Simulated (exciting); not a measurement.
# Electron–core-hole interaction in the Tl L₃ spectrum of TlF

How far do the exchange and direct terms reshape the Tl L₃ edge of TlF?

Program: exciting sodium. Level of theory: X-ray absorption, core-level Bethe-Salpeter equation, exchange and statically screened direct term, Tamm-Dancoff, all-electron LAPW+lo LDA. Results are calculated unless marked as measured.

### Step 1. Starting point

The structure is cubic, space group Fm-3m (No. 225). Conventional cell: a = 5.548 Å, b = 5.548 Å, c = 5.548 Å, α = 90.00°, β = 90.00°, γ = 90.00°. Tl has 6 F at 2.77 Å nearest. F has 6 Tl at 2.77 Å nearest. Farther neighbours and most contacts between anions are not listed.

Structure file:

```xyz
2
Lattice="0.0000 2.7741 2.7741 2.7741 0.0000 2.7741 2.7741 2.7741 0.0000" Properties=species:S:1:pos:R:3 pbc="T T T"
Tl    0.0000    0.0000    0.0000
F     2.7741    2.7741    2.7741
```

Differences between curves are given as r.m.s. difference over r.m.s. height.

### Step 2. Ground state

The species files are the program's own, with muffin-tin radii set in the input.

Input file input.xml:

```
<input>
  <title>TlF</title>
  <structure speciespath="." autormt="false" epslat="1.0e-5">
    <crystal>
      <basevect>0.0000000000 5.2423310899 5.2423310899</basevect>
      <basevect>5.2423310899 0.0000000000 5.2423310899</basevect>
      <basevect>5.2423310899 5.2423310899 0.0000000000</basevect>
    </crystal>
    <species speciesfile="Tl.xml" rmt="2.300">
      <atom coord="0.0000000000 0.0000000000 0.0000000000"/>
    </species>
    <species speciesfile="F.xml" rmt="2.300">
      <atom coord="0.5000000000 0.5000000000 0.5000000000"/>
    </species>
  </structure>
  <groundstate do="fromscratch" xctype="LDA_PW" ngridk="4 4 4" rgkmax="7" gmaxvr="14" nempty="8" swidth="0.001" maxscl="100" epsengy="1e-5"/>
</input>
```

Run with:

```console
$ OMP_NUM_THREADS=1 mpirun -n 4 exciting
```

Numbers of over 12 decimals in the logs are rounded to 6 here.

The program printed:

```text
EXCITING SODIUM started
********************************************************************************
* Ground-state run starting from atomic densities                              *
********************************************************************************
+ Starting initialization                                                      +
[... lattice and species ...]
 Spin treatment                             :    spin-unpolarised
 Number of Bravais lattice symmetries       :      48
[...]
+ Self-consistent loop stopped                                                 +
 STATE.OUT is written
********************************************************************************
* Groundstate module stopped                                                   *
********************************************************************************
 Total time spent (seconds)                 :        17.47
- CAUTION! Warnings have been written in file WARNING.OUT !                    -
| EXCITING SODIUM stopped                                                      =
[key lines of the parts left out:]
Total energy                               :    -20376.92575932
Fermi energy                               :         0.08658726
```

Elapsed: 20 s, on 4 MPI ranks of Arm Neoverse V1, shared host.

The warnings file holds hints only, no warning.

The mesh shows a gap of 1.86 eV. Core levels (Dirac, from the valence top):

| atom | level | energy (eV) |
| --- | --- | --- |
| Tl | 3s1/2 | -3621.1 |
| Tl | 3p1/2 | -3347.2 |
| Tl | 3p3/2 | -2888.5 |
| Tl | 3d3/2 | -2435.7 |
| Tl | 3d5/2 | -2337.7 |
| Tl | 4s1/2 | -802.8 |
| Tl | 4p1/2 | -684.9 |
| Tl | 4p3/2 | -573.1 |
| Tl | 4d3/2 | -380.5 |
| Tl | 4d5/2 | -359.7 |
| Tl | 4f5/2 | -110.7 |
| Tl | 4f7/2 | -106.1 |
| Tl | 5s1/2 | -124.8 |

### Step 3. A richer basis for the empty states

Each species file gets more local orbitals, built from u and its energy derivative at 0.15 Ha and u at 0.9 Ha.

input.xml is that of step 2.

Input file SPECIES.xml, added lines:

```
<lo l="L">  <!-- L = 0, 1, 2, and 3 from Cs on -->
  <wf matchingOrder="0" trialEnergy="0.1500" searchE="false"/>
  <wf matchingOrder="1" trialEnergy="0.1500" searchE="false"/>
  <wf matchingOrder="0" trialEnergy="0.9000" searchE="false"/>
</lo>
```

Run with:

```console
$ OMP_NUM_THREADS=1 mpirun -n 4 exciting
```

The program printed:

```text
EXCITING SODIUM started
********************************************************************************
* Ground-state run starting from atomic densities                              *
********************************************************************************
+ Starting initialization                                                      +
[... lattice and species ...]
 Spin treatment                             :    spin-unpolarised
 Number of Bravais lattice symmetries       :      48
[...]
+ Self-consistent loop stopped                                                 +
 STATE.OUT is written
********************************************************************************
* Groundstate module stopped                                                   *
********************************************************************************
 Total time spent (seconds)                 :        18.51
- CAUTION! Warnings have been written in file WARNING.OUT !                    -
| EXCITING SODIUM stopped                                                      =
[key lines of the parts left out:]
Total energy                               :    -20376.92616012
Fermi energy                               :         0.08695471
```

It took 20 s on 4 MPI ranks.

Against the first ground state the total energy moves by -5 meV an atom and the gap by -0.01 eV.

### Step 4. Screening, kernels and BSE for Tl atom 1

The absorber has 6 F at 2.77 Å (octahedral, site symmetry m-3m).

input.xml: that of step 3 with these lines changed.

```diff
@@ -15,3 +15,19 @@
   </structure>
-  <groundstate do="fromscratch" xctype="LDA_PW" ngridk="4 4 4" rgkmax="7" gmaxvr="14" nempty="8" swidth="0.001" maxscl="100" epsengy="1e-5"/>
+  <groundstate do="skip" xctype="LDA_PW" ngridk="4 4 4" rgkmax="7" gmaxvr="14" nempty="8" swidth="0.001" maxscl="100" epsengy="1e-5"/>
+  <xs xstype="BSE" ngridk="4 4 4" ngridq="4 4 4" vkloff="0.097 0.273 0.493" rgkmax="7" nempty="21" gqmax="3" lmaxapwwf="5" lmaxemat="3" broad="0.10400" tevout="true">
+    <energywindow intv="459.795 461.412" points="439"/>
+    <screening screentype="full" nempty="39"/>
+    <BSE xas="true" xasspecies="1" xasatom="1" xasedge="L3" bsetype="singlet" nstlxas="1 17"/>
+    <qpointset>
+      <qpoint>0 0 0</qpoint>
+    </qpointset>
+    <plan>
+      <doonly task="xsgeneigvec"/>
+      <doonly task="writepmatxs"/>
+      <doonly task="scrgeneigvec"/>
+      <doonly task="scrwritepmat"/>
+      <doonly task="screen"/>
+      <doonly task="scrcoulint"/>
+    </plan>
+  </xs>
 </input>
```

Input file input.xml for the exchange start (cutoff and plan only):

```
  gqmax="2"
  <plan>
    <doonly task="exccoulint"/>
  </plan>
```

Input file input.xml for the last start (plan only):

```
  <plan>
    <doonly task="bse"/>
  </plan>
```

Run with:

```console
$ OMP_NUM_THREADS=1 mpirun -n 4 exciting
$ OMP_NUM_THREADS=1 mpirun -n 4 exciting
$ OMP_NUM_THREADS=4 exciting
```

The program printed:

```text
| EXCITING SODIUM started for task xsgeneigvec ( 301)                          =
One-shot GS runs for BSE calculations
One-shot GS runs for k+qmt/2 grids
Info(xsgeneigvec): Generating eigenvectors for Q-point      1
Info(xsgeneigvec): Generation of eigenvectors finished
| EXCITING SODIUM started for task writepmatxs ( 320)                          =
Info(writepmatxs): Momentum matrix elements finished
| EXCITING SODIUM started for task scrgeneigvec ( 401)                         =
One-shot GS runs for BSE calculations
One-shot GS runs for k+qmt/2 grids
[...]
Info(setup_bse_block): Setting up RR part of hamiltonian
Info(setup_bse_block): Singlet spin state
Info(bse): Diagonalizing RR Hamiltonian (TDA)
Info(bse): Invoking Lapack routine ZHEEVR
      4352 eigen solutions found in the interval:
         i1=       1 i2=    4352
Info(bse): Writing excition energies and oscillator strengths to text file.
Info(makespectrum_dist): Making spectrum using formula for coupling with time reversed AR basis.
Info(makespectrum_dist): Using formalism for vanishing momentum transfer.
Info(writederived): Writing quantities derived from the macroscopic dielectric function.
Info(bselauncher): Spectrum finished for iqmt=  1
Info(bselauncher): All done for BSE type singlet
```

Elapsed: 8.8 min, on 4 MPI ranks.

Wall time by task: xsgeneigvec 5.1 s, writepmatxs 8 s, scrgeneigvec 2.3 s, scrwritepmat 2.4 s, screen 31 s, scrcoulint 2 min, exccoulint 5.3 min, bse 39 s.

The Tl L₃ spectrum of Tl atom 1 (energy from the Kohn–Sham onset, core level to the lowest empty state found on the meshes used, 12523.67 eV; the ground-state mesh sets it, and the shifted mesh has its lowest transition 0.35 eV above it; Im ε scaled to the maximum of the singlet run; cut below the end of the band set):

| E (eV) | Im ε |
| --- | --- |
| -12.0 | 0.03 |
| -11.5 | 0.03 |
| -11.0 | 0.04 |
| -10.5 | 0.04 |
| -10.0 | 0.04 |
| -9.5 | 0.04 |
| -9.0 | 0.04 |
| -8.5 | 0.05 |
| -8.0 | 0.05 |
| -7.5 | 0.05 |
| -7.0 | 0.05 |
| -6.5 | 0.06 |
| -6.0 | 0.06 |
| -5.5 | 0.07 |
| -5.0 | 0.07 |
| -4.5 | 0.08 |
| -4.0 | 0.08 |
| -3.5 | 0.09 |
| -3.0 | 0.10 |
| -2.5 | 0.11 |
| -2.0 | 0.12 |
| -1.5 | 0.14 |
| -1.0 | 0.15 |
| -0.5 | 0.17 |
| 0.0 | 0.19 |
| 0.5 | 0.22 |
| 1.0 | 0.24 |
| 1.5 | 0.27 |
| 2.0 | 0.29 |
| 2.5 | 0.32 |
| 3.0 | 0.34 |
| 3.5 | 0.37 |
| 4.0 | 0.39 |
| 4.5 | 0.42 |
| 5.0 | 0.45 |
| 5.5 | 0.49 |
| 6.0 | 0.54 |
| 6.5 | 0.59 |
| 7.0 | 0.65 |
| 7.5 | 0.71 |
| 8.0 | 0.76 |
| 8.5 | 0.82 |
| 9.0 | 0.87 |
| 9.5 | 0.92 |
| 10.0 | 0.95 |
| 10.5 | 0.98 |
| 11.0 | 1.00 |
| 11.5 | 1.00 |
| 12.0 | 0.98 |
| 12.5 | 0.95 |
| 13.0 | 0.91 |
| 13.5 | 0.87 |
| 14.0 | 0.83 |
| 14.5 | 0.79 |
| 15.0 | 0.75 |
| 15.5 | 0.71 |
| 16.0 | 0.68 |
| 16.5 | 0.66 |
| 17.0 | 0.65 |
| 17.5 | 0.64 |
| 18.0 | 0.64 |
| 18.5 | 0.65 |
| 19.0 | 0.66 |
| 19.5 | 0.67 |
| 20.0 | 0.68 |
| 20.5 | 0.69 |
| 21.0 | 0.69 |
| 21.5 | 0.68 |

Maxima (height): 11.2 eV (1.00) and 20.7 eV (0.69).

The Hamiltonian has 4352 rows. The lowest groups of eigenvalues and the brightest ones, on the scale above (the program counts from the shifted mesh's onset, 0.35 eV higher). Core spinors bring spin-forbidden partners, so dark means forbidden by spin or by symmetry, and the shifted mesh splits states that symmetry would keep together:

| energy (eV) | states within 10 meV | relative strength |
| --- | --- | --- |
| -0.561 | 4 | 0.0011 |
| -0.527 | 4 | 5.5e-4 |
| -0.455 | 4 | 4.8e-4 |
| -0.021 | 4 | 0.0017 |
| 0.129 | 4 | 0.013 |
| 0.188 | 4 | 0.017 |
| 1.473 | 8 | 0.054 |
| 7.323 | 8 | 1.00 |
| 7.883 | 4 | 0.38 |
| 8.017 | 4 | 0.39 |
| 8.909 | 8 | 0.54 |
| 11.031 | 8 | 0.66 |
| 11.072 | 4 | 0.69 |
| 11.298 | 8 | 0.55 |

### Step 5. Independent particles

input.xml: that of step 4 with these lines changed.

```diff
@@ -19,3 +19,3 @@
     <screening screentype="full" nempty="39"/>
-    <BSE xas="true" xasspecies="1" xasatom="1" xasedge="L3" bsetype="singlet" nstlxas="1 17"/>
+    <BSE xas="true" xasspecies="1" xasatom="1" xasedge="L3" bsetype="IP" nstlxas="1 17"/>
     <qpointset>
@@ -24,8 +24,3 @@
     <plan>
-      <doonly task="xsgeneigvec"/>
-      <doonly task="writepmatxs"/>
-      <doonly task="scrgeneigvec"/>
-      <doonly task="scrwritepmat"/>
-      <doonly task="screen"/>
-      <doonly task="scrcoulint"/>
+      <doonly task="bse"/>
     </plan>
```

Run with:

```console
$ OMP_NUM_THREADS=4 exciting
```

The program printed:

```text
| EXCITING SODIUM started for task bse ( 445)                                  =
Info(bselauncher): Init time:    0.961092
Info(bselauncher): Setting up and diagonalizing BSE Hamiltonian.
Info(bselauncher): Using momentum transfer vectors from list :   1 to  1
Info(bselauncher): Distributing qmt-points over   1 processes.
Info(bselauncher): BSE type: IP
Info(bselauncher): Momentum transfer list index: iqmt=  1
Info(bselauncher): Momentum transfer: vqmtl=   0.000   0.000   0.000
Info(bse): Inspecting occupations...
Info(setranges_modxs): Number of non-reduced k-points:       64
[...]
highest unoccupied state:  30
  Opening gap with a scissor of:      0.000/H      0.000/eV
Info(select_transitions): Number of participating transitions:    4352
Info(bse): Selecting transitions...
Info(bse):bsegap (eV): 12524.021423
Info(bse): IP requested, nothing much to do
Info(bse): Writing excition energies and oscillator strengths to text file.
Info(makespectrum_dist): Making spectrum using formula for coupling with time reversed AR basis.
Info(makespectrum_dist): Using formalism for vanishing momentum transfer.
Info(writederived): Writing quantities derived from the macroscopic dielectric function.
Info(bselauncher): Spectrum finished for iqmt=  1
Info(bselauncher): All done for BSE type IP
```

Run time: 3 s. Hardware: 4 threads.

Maxima (height): 14.7 eV (0.88). The spectrum differs from the singlet run by 31 % r.m.s. Moving the earlier curve by +3.7 eV leaves 12 %. The highest maximum lies at 14.7 eV (0.88), against 11.2 eV (1.00).

### Step 6. Exchange alone

input.xml: that of step 5 with these lines changed.

```diff
@@ -19,3 +19,3 @@
     <screening screentype="full" nempty="39"/>
-    <BSE xas="true" xasspecies="1" xasatom="1" xasedge="L3" bsetype="IP" nstlxas="1 17"/>
+    <BSE xas="true" xasspecies="1" xasatom="1" xasedge="L3" bsetype="RPA" nstlxas="1 17"/>
     <qpointset>
```

Run with:

```console
$ OMP_NUM_THREADS=4 exciting
```

The program printed:

```text
| EXCITING SODIUM started for task bse ( 445)                                  =
Info(bselauncher): Init time:    0.963101
Info(bselauncher): Setting up and diagonalizing BSE Hamiltonian.
Info(bselauncher): Using momentum transfer vectors from list :   1 to  1
Info(bselauncher): Distributing qmt-points over   1 processes.
Info(bselauncher): BSE type: RPA
Info(bselauncher): Momentum transfer list index: iqmt=  1
Info(bselauncher): Momentum transfer: vqmtl=   0.000   0.000   0.000
Info(bse): Inspecting occupations...
Info(setranges_modxs): Number of non-reduced k-points:       64
[...]
Info(setup_bse_block): Setting up RR part of hamiltonian
Info(setup_bse_block): Using RPA approximation
Info(bse): Diagonalizing RR Hamiltonian (TDA)
Info(bse): Invoking Lapack routine ZHEEVR
      4352 eigen solutions found in the interval:
         i1=       1 i2=    4352
Info(bse): Writing excition energies and oscillator strengths to text file.
Info(makespectrum_dist): Making spectrum using formula for coupling with time reversed AR basis.
Info(makespectrum_dist): Using formalism for vanishing momentum transfer.
Info(writederived): Writing quantities derived from the macroscopic dielectric function.
Info(bselauncher): Spectrum finished for iqmt=  1
Info(bselauncher): All done for BSE type RPA
```

Wall time 40 s (4 threads).

Maxima (height): 14.7 eV (0.88). The spectrum is that of the independent-particle run within 1 %.

### Step 7. Direct term alone

input.xml: that of step 6 with these lines changed.

```diff
@@ -19,3 +19,3 @@
     <screening screentype="full" nempty="39"/>
-    <BSE xas="true" xasspecies="1" xasatom="1" xasedge="L3" bsetype="RPA" nstlxas="1 17"/>
+    <BSE xas="true" xasspecies="1" xasatom="1" xasedge="L3" bsetype="triplet" nstlxas="1 17"/>
     <qpointset>
```

Run with:

```console
$ OMP_NUM_THREADS=4 exciting
```

The program printed:

```text
| EXCITING SODIUM started for task bse ( 445)                                  =
Info(bselauncher): Init time:    0.961549
Info(bselauncher): Setting up and diagonalizing BSE Hamiltonian.
Info(bselauncher): Using momentum transfer vectors from list :   1 to  1
Info(bselauncher): Distributing qmt-points over   1 processes.
Info(bselauncher): BSE type: triplet
Info(bselauncher): Momentum transfer list index: iqmt=  1
Info(bselauncher): Momentum transfer: vqmtl=   0.000   0.000   0.000
Info(bse): Inspecting occupations...
[...]
Info(setup_bse_block): Setting up RR part of hamiltonian
Info(setup_bse_block): Triplet spin state
Info(bse): Diagonalizing RR Hamiltonian (TDA)
Info(bse): Invoking Lapack routine ZHEEVR
      4352 eigen solutions found in the interval:
         i1=       1 i2=    4352
Info(bse): Writing excition energies and oscillator strengths to text file.
Info(makespectrum_dist): Making spectrum using formula for coupling with time reversed AR basis.
Info(makespectrum_dist): Using formalism for vanishing momentum transfer.
Info(writederived): Writing quantities derived from the macroscopic dielectric function.
Info(bselauncher): Spectrum finished for iqmt=  1
Info(bselauncher): All done for BSE type triplet
```

Run time: 40 s. Hardware: 4 threads.

Maxima (height): 11.2 eV (1.00) and 20.7 eV (0.69). The spectrum is that of the singlet run within 1 %.

### Step 8. Broadening

Changed against the first singlet run: half width (eV) from 2.83 to 8.49.

input.xml: that of step 7 with these lines changed.

```diff
@@ -16,6 +16,6 @@
   <groundstate do="skip" xctype="LDA_PW" ngridk="4 4 4" rgkmax="7" gmaxvr="14" nempty="8" swidth="0.001" maxscl="100" epsengy="1e-5"/>
-  <xs xstype="BSE" ngridk="4 4 4" ngridq="4 4 4" vkloff="0.097 0.273 0.493" rgkmax="7" nempty="21" gqmax="3" lmaxapwwf="5" lmaxemat="3" broad="0.10400" tevout="true">
+  <xs xstype="BSE" ngridk="4 4 4" ngridq="4 4 4" vkloff="0.097 0.273 0.493" rgkmax="7" nempty="21" gqmax="3" lmaxapwwf="5" lmaxemat="3" broad="0.31200" tevout="true">
     <energywindow intv="459.795 461.412" points="439"/>
     <screening screentype="full" nempty="39"/>
-    <BSE xas="true" xasspecies="1" xasatom="1" xasedge="L3" bsetype="triplet" nstlxas="1 17"/>
+    <BSE xas="true" xasspecies="1" xasatom="1" xasedge="L3" bsetype="singlet" nstlxas="1 17"/>
     <qpointset>
```

Run with:

```console
$ OMP_NUM_THREADS=4 exciting
```

The program printed:

```text
| EXCITING SODIUM started for task bse ( 445)                                  =
Info(bselauncher): Init time:    0.961826
Info(bselauncher): Setting up and diagonalizing BSE Hamiltonian.
Info(bselauncher): Using momentum transfer vectors from list :   1 to  1
Info(bselauncher): Distributing qmt-points over   1 processes.
Info(bselauncher): BSE type: singlet
Info(bselauncher): Momentum transfer list index: iqmt=  1
Info(bselauncher): Momentum transfer: vqmtl=   0.000   0.000   0.000
Info(bse): Inspecting occupations...
[...]
Info(setup_bse_block): Setting up RR part of hamiltonian
Info(setup_bse_block): Singlet spin state
Info(bse): Diagonalizing RR Hamiltonian (TDA)
Info(bse): Invoking Lapack routine ZHEEVR
      4352 eigen solutions found in the interval:
         i1=       1 i2=    4352
Info(bse): Writing excition energies and oscillator strengths to text file.
Info(makespectrum_dist): Making spectrum using formula for coupling with time reversed AR basis.
Info(makespectrum_dist): Using formalism for vanishing momentum transfer.
Info(writederived): Writing quantities derived from the macroscopic dielectric function.
Info(bselauncher): Spectrum finished for iqmt=  1
Info(bselauncher): All done for BSE type singlet
```

It took 40 s on 4 threads.

The spectrum differs from the singlet run by 35 % r.m.s. The highest maximum lies at 12.5 eV (0.56), against 11.2 eV (1.00). Only the width of each line changes; the area stays. A table step wider than the lines misses their tops.

| E (eV) | first run | this run |
| --- | --- | --- |
| -12.0 | 0.03 | 0.08 |
| -11.0 | 0.04 | 0.09 |
| -10.0 | 0.04 | 0.10 |
| -9.0 | 0.04 | 0.11 |
| -8.0 | 0.05 | 0.12 |
| -7.0 | 0.05 | 0.13 |
| -6.0 | 0.06 | 0.14 |
| -5.0 | 0.07 | 0.15 |
| -4.0 | 0.08 | 0.17 |
| -3.0 | 0.10 | 0.19 |
| -2.0 | 0.12 | 0.21 |
| -1.0 | 0.15 | 0.23 |
| 0.0 | 0.19 | 0.26 |
| 1.0 | 0.24 | 0.28 |
| 2.0 | 0.29 | 0.31 |
| 3.0 | 0.34 | 0.34 |
| 4.0 | 0.39 | 0.37 |
| 5.0 | 0.45 | 0.40 |
| 6.0 | 0.54 | 0.44 |
| 7.0 | 0.65 | 0.47 |
| 8.0 | 0.76 | 0.49 |
| 9.0 | 0.87 | 0.52 |
| 10.0 | 0.95 | 0.54 |
| 11.0 | 1.00 | 0.55 |
| 12.0 | 0.98 | 0.56 |
| 13.0 | 0.91 | 0.56 |
| 14.0 | 0.83 | 0.55 |
| 15.0 | 0.75 | 0.54 |
| 16.0 | 0.68 | 0.53 |
| 17.0 | 0.65 | 0.52 |
| 18.0 | 0.64 | 0.51 |
| 19.0 | 0.66 | 0.49 |
| 20.0 | 0.68 | 0.47 |
| 21.0 | 0.69 | 0.45 |

[end of part 1 of 2]

[Banner, clock and machine lines of the logs are left out without a mark of their own.]

[Logs are printed without paths, hosts, clocks, repeated set-up lines and the standing remarks that a program may print on its own settings, such as how far it seeks lower states.]

[Hosts, paths, dates, database ids (printed as entryN), source tags and the programs' standing remarks are cut or masked in the printed files.]
